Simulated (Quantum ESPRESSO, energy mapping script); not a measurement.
## Spin model of MnAu4 from collinear orders

How strongly do the moments of MnAu4 couple under PBE, QE, GBRV? The plan is to run several orders and fit a Heisenberg model.

Program: Quantum ESPRESSO 7.5. Level of theory: PBE; plane waves, collinear spin, no spin–orbit coupling. Results are calculated unless marked as measured.

## Step 1: Starting point

Symmetry: I4/m, No. 87, tetragonal system. The conventional cell has a = 6.531 Å, b = 6.531 Å, c = 4.002 Å, α = 90.00°, β = 90.00°, γ = 90.00°. Nearest to Mn lie 12 Au at 2.86 to 2.93 Å. Au has 9 Au at 2.85 to 2.98 Å and 3 Mn at 2.86 to 2.93 Å nearest. Farther neighbours are not listed.

Structure file:

```cif
data_structure
_symmetry_space_group_name_H-M 'P 1'
_symmetry_Int_Tables_number 1
_cell_length_a 5.0327
_cell_length_b 5.0327
_cell_length_c 5.0327
_cell_angle_alpha 99.096
_cell_angle_beta 99.096
_cell_angle_gamma 133.142
_cell_volume 85.34
loop_
_atom_site_label
_atom_site_type_symbol
_atom_site_fract_x
_atom_site_fract_y
_atom_site_fract_z
_atom_site_occupancy
Mn1 Mn 0.00000 0.00000 0.00000 1
Au2 Au 0.60154 0.79539 0.39693 1
Au3 Au 0.79539 0.39846 0.19384 1
Au4 Au 0.20461 0.60154 0.80616 1
Au5 Au 0.39846 0.20461 0.60307 1
```

The cell comes from a database of computed structures, and need not be the one that the compound takes in experiment.

A plain semilocal functional is the cheapest rung. It tends to spread open shells too far. These runs use Quantum ESPRESSO.

## Step 2: A first run with parallel moments

One run in the crystal's own cell, under PBE, Quantum ESPRESSO with GBRV potentials, shows which elements keep a moment. Transition or f elements with 0.3 μB or more enter the spin model; moments induced on other atoms do not.

pw.in

```
&control
  calculation = 'scf'
  prefix = 'pw'
  outdir = './tmp/'
  pseudo_dir = './pseudo/'
  verbosity = 'low'
/
&system
  ibrav = 0
  nat = 5
  ntyp = 2
  ecutwfc = 45
  ecutrho = 360
  nbnd = 41
  occupations = 'smearing'
  smearing = 'fd'
  degauss = 0.00734986
  nspin = 2
  starting_magnetization(1) = 0.2333
/
&electrons
  conv_thr = 1.2e-08
  electron_maxstep = 120
  mixing_beta = 0.3
  mixing_mode = 'plain'
/
ATOMIC_SPECIES
  Mn 54.9380 Mn.upf
  Au 196.9666 Au.upf
CELL_PARAMETERS angstrom
  -3.26527665 3.26527665 2.00105868
  3.26527665 -3.26527665 2.00105868
  3.26527665 3.26527665 -2.00105868
ATOMIC_POSITIONS crystal
  Mn 0.00000000 0.00000000 0.00000000
  Au 0.60154496 0.79538826 0.39693323
  Au 0.79538826 0.39845504 0.19384330
  Au 0.20461174 0.60154496 0.80615670
  Au 0.39845504 0.20461174 0.60306678
K_POINTS automatic
  11 11 11 0 0 0
```

Run with:

```console
$ OMP_NUM_THREADS=1 mpirun -n 4 pw.x -nk 4 -in pw.in > pw.out
```

The program printed:

```text
Program PWSCF v.7.5 starts
[...]
unit-cell volume          =     575.9123 (a.u.)^3
     number of atoms/cell      =            5
[...]
number of electrons       =        59.00
     number of Kohn-Sham states=           41
     kinetic-energy cutoff     =      45.0000  Ry
     charge density cutoff     =     360.0000  Ry
     scf convergence threshold =      1.2E-08
[...]
Exchange-correlation= SLA  PW   PBE  PBE
[...]
atomic species   magnetization
[...]
8 Sym. Ops., with inversion, found
[...]
number of k points=   186  Fermi-Dirac smearing, width (Ry)=  0.0073
[...]
iteration #  1     ecut=    45.00 Ry     beta= 0.30
[...]
total energy              =    -670.48119288 Ry
     estimated scf accuracy    <       2.13003528 Ry
     total magnetization       =     3.26 Bohr mag/cell
     absolute magnetization    =     3.42 Bohr mag/cell
     iteration #  2     ecut=    45.00 Ry     beta= 0.30
[...]
total energy              =    -670.39021302 Ry
     estimated scf accuracy    <       8.70157965 Ry
     total magnetization       =     1.69 Bohr mag/cell
     absolute magnetization    =     1.72 Bohr mag/cell
     iteration #  3     ecut=    45.00 Ry     beta= 0.30
[...]
total energy              =    -671.17732620 Ry
     estimated scf accuracy    <       0.03741888 Ry
     total magnetization       =     3.88 Bohr mag/cell
     absolute magnetization    =     4.11 Bohr mag/cell
[...]
total energy              =    -671.19586088 Ry
     estimated scf accuracy    <       0.00000846 Ry
     total magnetization       =     4.15 Bohr mag/cell
     absolute magnetization    =     4.52 Bohr mag/cell
     iteration # 10     ecut=    45.00 Ry     beta= 0.30
[...]
total energy              =    -671.19586771 Ry
     estimated scf accuracy    <       0.00000480 Ry
     total magnetization       =     4.15 Bohr mag/cell
     absolute magnetization    =     4.51 Bohr mag/cell
     iteration # 11     ecut=    45.00 Ry     beta= 0.30
```

Wall time 6.8 min (4 MPI ranks of Intel Xeon Platinum 8259CL at 2.50GHz (Skylake/Cascade Lake), shared host); peak memory 1.4 GiB.

The run was stopped unfinished when the time set aside for it ran out, so what it printed is not taken as a result.

## Step 3: Run 1 (parallel; cell A, 10 atoms)

Each cell gets its own parallel run on the same mesh, so that most of the mesh error cancels in the differences.

The potential files are GBRV's for PBE; pw.x takes the functional from them.

pw.in

```
&control
  calculation = 'scf'
  prefix = 'pw'
  outdir = './tmp/'
  pseudo_dir = './pseudo/'
  verbosity = 'low'
/
&system
  ibrav = 0
  nat = 10
  ntyp = 2
  ecutwfc = 45
  ecutrho = 360
  nbnd = 78
  occupations = 'smearing'
  smearing = 'fd'
  degauss = 0.00734986
  nspin = 2
  starting_magnetization(1) = 0.2333
/
&electrons
  conv_thr = 2.5e-08
  electron_maxstep = 120
  mixing_beta = 0.3
  mixing_mode = 'plain'
/
ATOMIC_SPECIES
  Mn 54.9380 Mn.upf
  Au 196.9666 Au.upf
CELL_PARAMETERS angstrom
  3.26527665 -3.26527665 -2.00105868
  3.26527665 3.26527665 2.00105868
  -3.26527665 -3.26527665 6.00317604
ATOMIC_POSITIONS crystal
  Mn 0.00000000 0.00000000 0.00000000
  Mn 0.00000000 0.50000000 0.50000000
  Au 0.19384330 0.59616074 0.19922752
  Au 0.19384330 0.09616074 0.69922752
  Au 0.60306678 0.29614917 0.10230587
  Au 0.60306678 0.79614917 0.60230587
  Au 0.39693322 0.70385083 0.89769413
  Au 0.39693322 0.20385083 0.39769413
  Au 0.80615670 0.40383926 0.80077248
  Au 0.80615670 0.90383926 0.30077248
K_POINTS automatic
  8 8 6 0 0 0
```

The program printed:

```text
Program PWSCF v.7.5 starts
[...]
unit-cell volume          =    1151.8247 (a.u.)^3
     number of atoms/cell      =           10
[...]
number of electrons       =       118.00
     number of Kohn-Sham states=           78
     kinetic-energy cutoff     =      45.0000  Ry
     charge density cutoff     =     360.0000  Ry
     scf convergence threshold =      2.5E-08
[...]
Exchange-correlation= SLA  PW   PBE  PBE
[...]
atomic species   magnetization
[...]
2 Sym. Ops., with inversion, found
[...]
number of k points=   340  Fermi-Dirac smearing, width (Ry)=  0.0073
[...]
iteration #  1     ecut=    45.00 Ry     beta= 0.30
[...]
total energy              =   -1340.97041767 Ry
     estimated scf accuracy    <       4.22866226 Ry
     total magnetization       =     6.53 Bohr mag/cell
     absolute magnetization    =     6.85 Bohr mag/cell
     iteration #  2     ecut=    45.00 Ry     beta= 0.30
[...]
total energy              =   -1340.80128769 Ry
     estimated scf accuracy    <      17.23516810 Ry
     total magnetization       =     3.39 Bohr mag/cell
     absolute magnetization    =     3.46 Bohr mag/cell
     iteration #  3     ecut=    45.00 Ry     beta= 0.30
[...]
total energy              =   -1342.35176845 Ry
     estimated scf accuracy    <       0.07110721 Ry
     total magnetization       =     7.79 Bohr mag/cell
     absolute magnetization    =     8.23 Bohr mag/cell
     iteration #  4     ecut=    45.00 Ry     beta= 0.30
```

The job ended after 16 min (4 MPI ranks; peak memory 5.9 GiB).

The run was stopped unfinished when the time set aside for it ran out, so what it printed is not taken as a result.

## Step 4: Run 2 (parallel; cell B, 10 atoms)

The parallel order again, as the reference for this cell.

pw.in

```
&control
  calculation = 'scf'
  prefix = 'pw'
  outdir = './tmp/'
  pseudo_dir = './pseudo/'
  verbosity = 'low'
/
&system
  ibrav = 0
  nat = 10
  ntyp = 2
  ecutwfc = 45
  ecutrho = 360
  nbnd = 78
  occupations = 'smearing'
  smearing = 'fd'
  degauss = 0.00734986
  nspin = 2
  starting_magnetization(1) = 0.2333
/
&electrons
  conv_thr = 2.5e-08
  electron_maxstep = 120
  mixing_beta = 0.3
  mixing_mode = 'plain'
/
ATOMIC_SPECIES
  Mn 54.9380 Mn.upf
  Au 196.9666 Au.upf
CELL_PARAMETERS angstrom
  0.00000000 0.00000000 4.00211736
  3.26527665 -3.26527665 -2.00105868
  6.53055330 6.53055330 0.00000000
ATOMIC_POSITIONS crystal
  Mn 0.00000000 0.00000000 0.00000000
  Mn 0.50000000 0.00000000 0.50000000
  Au 0.59692165 0.19384330 0.19846661
  Au 0.09692165 0.19384330 0.69846661
  Au 0.30153339 0.60306678 0.09692165
  Au 0.80153339 0.60306678 0.59692165
  Au 0.19846661 0.39693322 0.40307835
  Au 0.69846661 0.39693322 0.90307835
  Au 0.90307835 0.80615670 0.30153339
  Au 0.40307835 0.80615670 0.80153339
K_POINTS automatic
  10 10 4 0 0 0
```

The program printed:

```text
Program PWSCF v.7.5 starts
[...]
unit-cell volume          =    1151.8247 (a.u.)^3
     number of atoms/cell      =           10
[...]
number of electrons       =       118.00
     number of Kohn-Sham states=           78
     kinetic-energy cutoff     =      45.0000  Ry
     charge density cutoff     =     360.0000  Ry
     scf convergence threshold =      2.5E-08
[...]
Exchange-correlation= SLA  PW   PBE  PBE
[...]
atomic species   magnetization
[...]
4 Sym. Ops., with inversion, found
[...]
number of k points=   117  Fermi-Dirac smearing, width (Ry)=  0.0073
[...]
iteration #  1     ecut=    45.00 Ry     beta= 0.30
[...]
total energy              =   -1340.96958098 Ry
     estimated scf accuracy    <       4.23040437 Ry
     total magnetization       =     6.53 Bohr mag/cell
     absolute magnetization    =     6.85 Bohr mag/cell
     iteration #  2     ecut=    45.00 Ry     beta= 0.30
[...]
total energy              =   -1340.79951267 Ry
     estimated scf accuracy    <      17.26278647 Ry
     total magnetization       =     3.38 Bohr mag/cell
     absolute magnetization    =     3.45 Bohr mag/cell
     iteration #  3     ecut=    45.00 Ry     beta= 0.30
[...]
total energy              =   -1342.35187526 Ry
     estimated scf accuracy    <       0.07108935 Ry
     total magnetization       =     7.78 Bohr mag/cell
     absolute magnetization    =     8.23 Bohr mag/cell
[...]
total energy              =   -1342.39203532 Ry
     estimated scf accuracy    <       0.00080868 Ry
     total magnetization       =     8.28 Bohr mag/cell
     absolute magnetization    =     9.00 Bohr mag/cell
     iteration # 10     ecut=    45.00 Ry     beta= 0.30
[...]
total energy              =   -1342.39197114 Ry
     estimated scf accuracy    <       0.00034863 Ry
     total magnetization       =     8.29 Bohr mag/cell
     absolute magnetization    =     9.01 Bohr mag/cell
     iteration # 11     ecut=    45.00 Ry     beta= 0.30
```

Wall time 16 min (4 MPI ranks); peak memory 2.9 GiB.

The run was stopped unfinished when the time set aside for it ran out, so what it printed is not taken as a result.

## Step 5: Run 3 (parallel; cell C, 10 atoms)

The parallel order again, as the reference for this cell.

pw.in

```
&control
  calculation = 'scf'
  prefix = 'pw'
  outdir = './tmp/'
  pseudo_dir = './pseudo/'
  verbosity = 'low'
/
&system
  ibrav = 0
  nat = 10
  ntyp = 2
  ecutwfc = 45
  ecutrho = 360
  nbnd = 78
  occupations = 'smearing'
  smearing = 'fd'
  degauss = 0.00734986
  nspin = 2
  starting_magnetization(1) = 0.2333
/
&electrons
  conv_thr = 2.5e-08
  electron_maxstep = 120
  mixing_beta = 0.3
  mixing_mode = 'plain'
/
ATOMIC_SPECIES
  Mn 54.9380 Mn.upf
  Au 196.9666 Au.upf
CELL_PARAMETERS angstrom
  0.00000000 0.00000000 -4.00211736
  0.00000000 -6.53055330 0.00000000
  -6.53055330 0.00000000 0.00000000
ATOMIC_POSITIONS crystal
  Mn 0.50000000 0.50000000 0.50000000
  Mn 0.00000000 0.00000000 0.00000000
  Au 0.00000000 0.39845504 0.20461174
  Au 0.50000000 0.89845504 0.70461174
  Au 0.00000000 0.20461174 0.60154496
  Au 0.50000000 0.70461174 0.10154496
  Au 0.50000000 0.29538826 0.89845504
  Au 0.00000000 0.79538826 0.39845504
  Au 0.50000000 0.10154496 0.29538826
  Au 0.00000000 0.60154496 0.79538826
K_POINTS automatic
  9 6 6 0 0 0
```

The program printed:

```text
[banner, memory and clock lines left out]
Program PWSCF v.7.5 starts
[...]
unit-cell volume          =    1151.8247 (a.u.)^3
     number of atoms/cell      =           10
[...]
number of electrons       =       118.00
     number of Kohn-Sham states=           78
     kinetic-energy cutoff     =      45.0000  Ry
     charge density cutoff     =     360.0000  Ry
[...]
internal energy E=F+TS    =   -1342.38383645 Ry
     The total energy is F=E-TS. E is the sum of the following terms:
     one-electron contribution =    -159.27631860 Ry
     hartree contribution      =     200.93741678 Ry
     xc contribution           =    -551.33138104 Ry
     ewald contribution        =    -832.71355358 Ry
     total magnetization       =     8.29 Bohr mag/cell
     absolute magnetization    =     9.03 Bohr mag/cell
     convergence has been achieved in  15 iterations
[key lines of the parts left out:]
!    total energy              =   -1342.39169580 Ry
the Fermi energy is    15.0306 ev
```

The job ended after 11 min (4 MPI ranks; peak memory 2 GiB).

The run ends ferromagnetic.

## Step 6: Run 4 (compensated +−; cell C, 10 atoms)

Reversing part of the moments probes the couplings between the two sets.

Edit pw.in of step 5 so:

```diff
@@ -10,6 +10,6 @@
   nat = 10
-  ntyp = 2
+  ntyp = 3
   ecutwfc = 45
   ecutrho = 360
-  nbnd = 78
+  nbnd = 74
   occupations = 'smearing'
@@ -19,2 +19,3 @@
   starting_magnetization(1) = 0.2333
+  starting_magnetization(2) = -0.2333
 /
@@ -27,3 +28,4 @@
 ATOMIC_SPECIES
-  Mn 54.9380 Mn.upf
+  Mn1 54.9380 Mn.upf
+  Mn2 54.9380 Mn.upf
   Au 196.9666 Au.upf
@@ -34,4 +36,4 @@
 ATOMIC_POSITIONS crystal
-  Mn 0.50000000 0.50000000 0.50000000
-  Mn 0.00000000 0.00000000 0.00000000
+  Mn1 0.50000000 0.50000000 0.50000000
+  Mn2 0.00000000 0.00000000 0.00000000
   Au 0.00000000 0.39845504 0.20461174
```

The program printed:

```text
Program PWSCF v.7.5 starts
[...]
unit-cell volume          =    1151.8247 (a.u.)^3
     number of atoms/cell      =           10
[...]
number of electrons       =       118.00
     number of Kohn-Sham states=           74
     kinetic-energy cutoff     =      45.0000  Ry
     charge density cutoff     =     360.0000  Ry
     scf convergence threshold =      2.5E-08
[...]
Exchange-correlation= SLA  PW   PBE  PBE
[...]
total energy              =   -1342.37595526 Ry
     estimated scf accuracy    <       0.01407901 Ry
     total magnetization       =     0.00 Bohr mag/cell
     absolute magnetization    =     8.92 Bohr mag/cell
     iteration #  8     ecut=    45.00 Ry     beta= 0.30
[...]
total energy              =   -1342.37848648 Ry
     estimated scf accuracy    <       0.00066227 Ry
     total magnetization       =     0.01 Bohr mag/cell
     absolute magnetization    =     8.95 Bohr mag/cell
     iteration #  9     ecut=    45.00 Ry     beta= 0.30
```

Run time: 5.1 min. Hardware: 4 MPI ranks; peak memory 2 GiB.

The run was stopped unfinished when the time set aside for it ran out, so what it printed is not taken as a result.

## Step 7: Mapping onto a Heisenberg model

Each energy difference is a sum of couplings weighted by the pairs that the order reverses. A few near shells are fitted to the differences by least squares. Energies are those extrapolated to zero occupation width, not the free energies F.

The orders side by side; each is measured from the parallel order in the same cell and on the same mesh:

```
             order  atoms  energy (meV a magnetic atom)  moments (μB)  moments kept as typed
parallel in cell C     10                          0.00          4.03                    yes
```

No pair of orders in one cell converged with its signs kept, so no coupling can be fitted.

## Step 8: Results

| Item | Value |
| --- | --- |
| couplings | not obtained |

What this shows: Too few runs finished in the time allowed to form a difference.

[Logs and program files are shortened in this print: banners, set-up blocks, solver, clock and traceback lines can be left out without a mark of their own.]

[Logs are printed without paths, hosts, clocks, repeated set-up lines and the standing remarks that a program may print on its own settings, such as how far it seeks lower states.]

[Hosts, paths, dates, database ids (printed as entryN), source tags and the programs' standing remarks are cut or masked in the printed files.]

[Where a cell is said to come from a database of computed structures, the database is the Materials Project.]
